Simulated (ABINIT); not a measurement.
Two runs on LaAlH6 (R-3m).

```cif
data_structure
_symmetry_space_group_name_H-M 'P 1'
_symmetry_Int_Tables_number 1
_cell_length_a 4.3071
_cell_length_b 4.3071
_cell_length_c 4.3071
_cell_angle_alpha 98.302
_cell_angle_beta 98.302
_cell_angle_gamma 98.302
_cell_volume 77.11
loop_
_atom_site_label
_atom_site_type_symbol
_atom_site_fract_x
_atom_site_fract_y
_atom_site_fract_z
_atom_site_occupancy
La1 La 0.50000 0.50000 0.50000 1
Al2 Al 0.00000 0.00000 0.00000 1
H3 H 0.93995 0.29182 0.29182 1
H4 H 0.29182 0.93995 0.29182 1
H5 H 0.29182 0.29182 0.93995 1
H6 H 0.06005 0.70818 0.70818 1
H7 H 0.70818 0.06005 0.70818 1
H8 H 0.70818 0.70818 0.06005 1
```

The cell and positions are those that the Materials Project relaxed with its own functionals (PBE, PBE+U or r2SCAN), kept fixed. Spin-orbit coupling is left out unless a run names it.

The first (ABINIT, G0W0 on PBEsol, norm-conserving files, 2×2×2 mesh, 61 bands, screening to 106.1 eV, Godby-Needs plasmon pole) moved the gap on the mesh from 2.30 eV to 3.30 eV.

Q: What gap does the second give (ABINIT, evGW on PBEsol, norm-conserving files, 2×2×2 mesh, 61 bands, screening to 106.1 eV, Godby-Needs plasmon pole, carried to self-consistency)?

3.73 eV, that is +0.42 eV from the first. Updating W too weakens the screening and widens the gap further.

The 2×2×2 mesh is coarse for this cell, which bears on the long-range parts of exchange and screening.

In the updated screening the q = 0 part is built from Kohn-Sham bands under a rigid shift, the other q from the quasiparticle levels.

Measured cost of this study's runs, whether or not they are used above (ABINIT, PBEsol, LaAlH6, 8 atoms, cutoff 50 Ha), all on 4 MPI ranks of Intel Xeon Platinum 8223CL at 3.00GHz (Skylake/Cascade Lake), shared host:

| run | k-mesh | bands | screening cutoff | frequencies | runs | wall time |
| --- | --- | --- | --- | --- | --- | --- |
| SCF | 6×6×6 | – | – | – | 1 | 2.4 min |
| states at fixed density | 2×2×2 | 67 | – | – | 1 | 27 s |
| screening | 2×2×2 | 61 | 3.9 Ha | plasmon pole | 1 | 11 s |
| G0W0 self-energy | 2×2×2 | 61 | 3.9 Ha | plasmon pole | 1 | 8.2 s |
| screening, one cycle | 2×2×2 | 61 | 3.9 Ha | plasmon pole | 6 | 6.1 to 9.4 s each |
| evGW self-energy, one cycle | 2×2×2 | 61 | 3.9 Ha | plasmon pole | 3 | 23 to 29 s each |

Each time is that of one step. Some steps read the files of earlier runs, which need not all be listed here.

[Paths, hosts, dates, memory and timing lines, banners, echoed tables and standing remarks are left out of the program output.]

[Logs are printed without paths, hosts, clocks, repeated set-up lines and the standing remarks that a program may print on its own settings, such as how far it seeks lower states.]

[Runs of the session that timed out or met a known fault of the program may be left out.]

[Hosts, paths, dates, database ids (printed as entryN), source tags and the programs' standing remarks are cut or masked in the printed files.]

[G0W0 gaps are taken among the corrected bands and points alone; a level outside them can change the order at an edge.]

[Where the unnamed code stands beside ABINIT at settings called matched, ABINIT's density can come from a denser mesh and the files from another edition; pairs whose starting gaps differed by over 0.03 eV were left out, so agreement reads better than it is.]
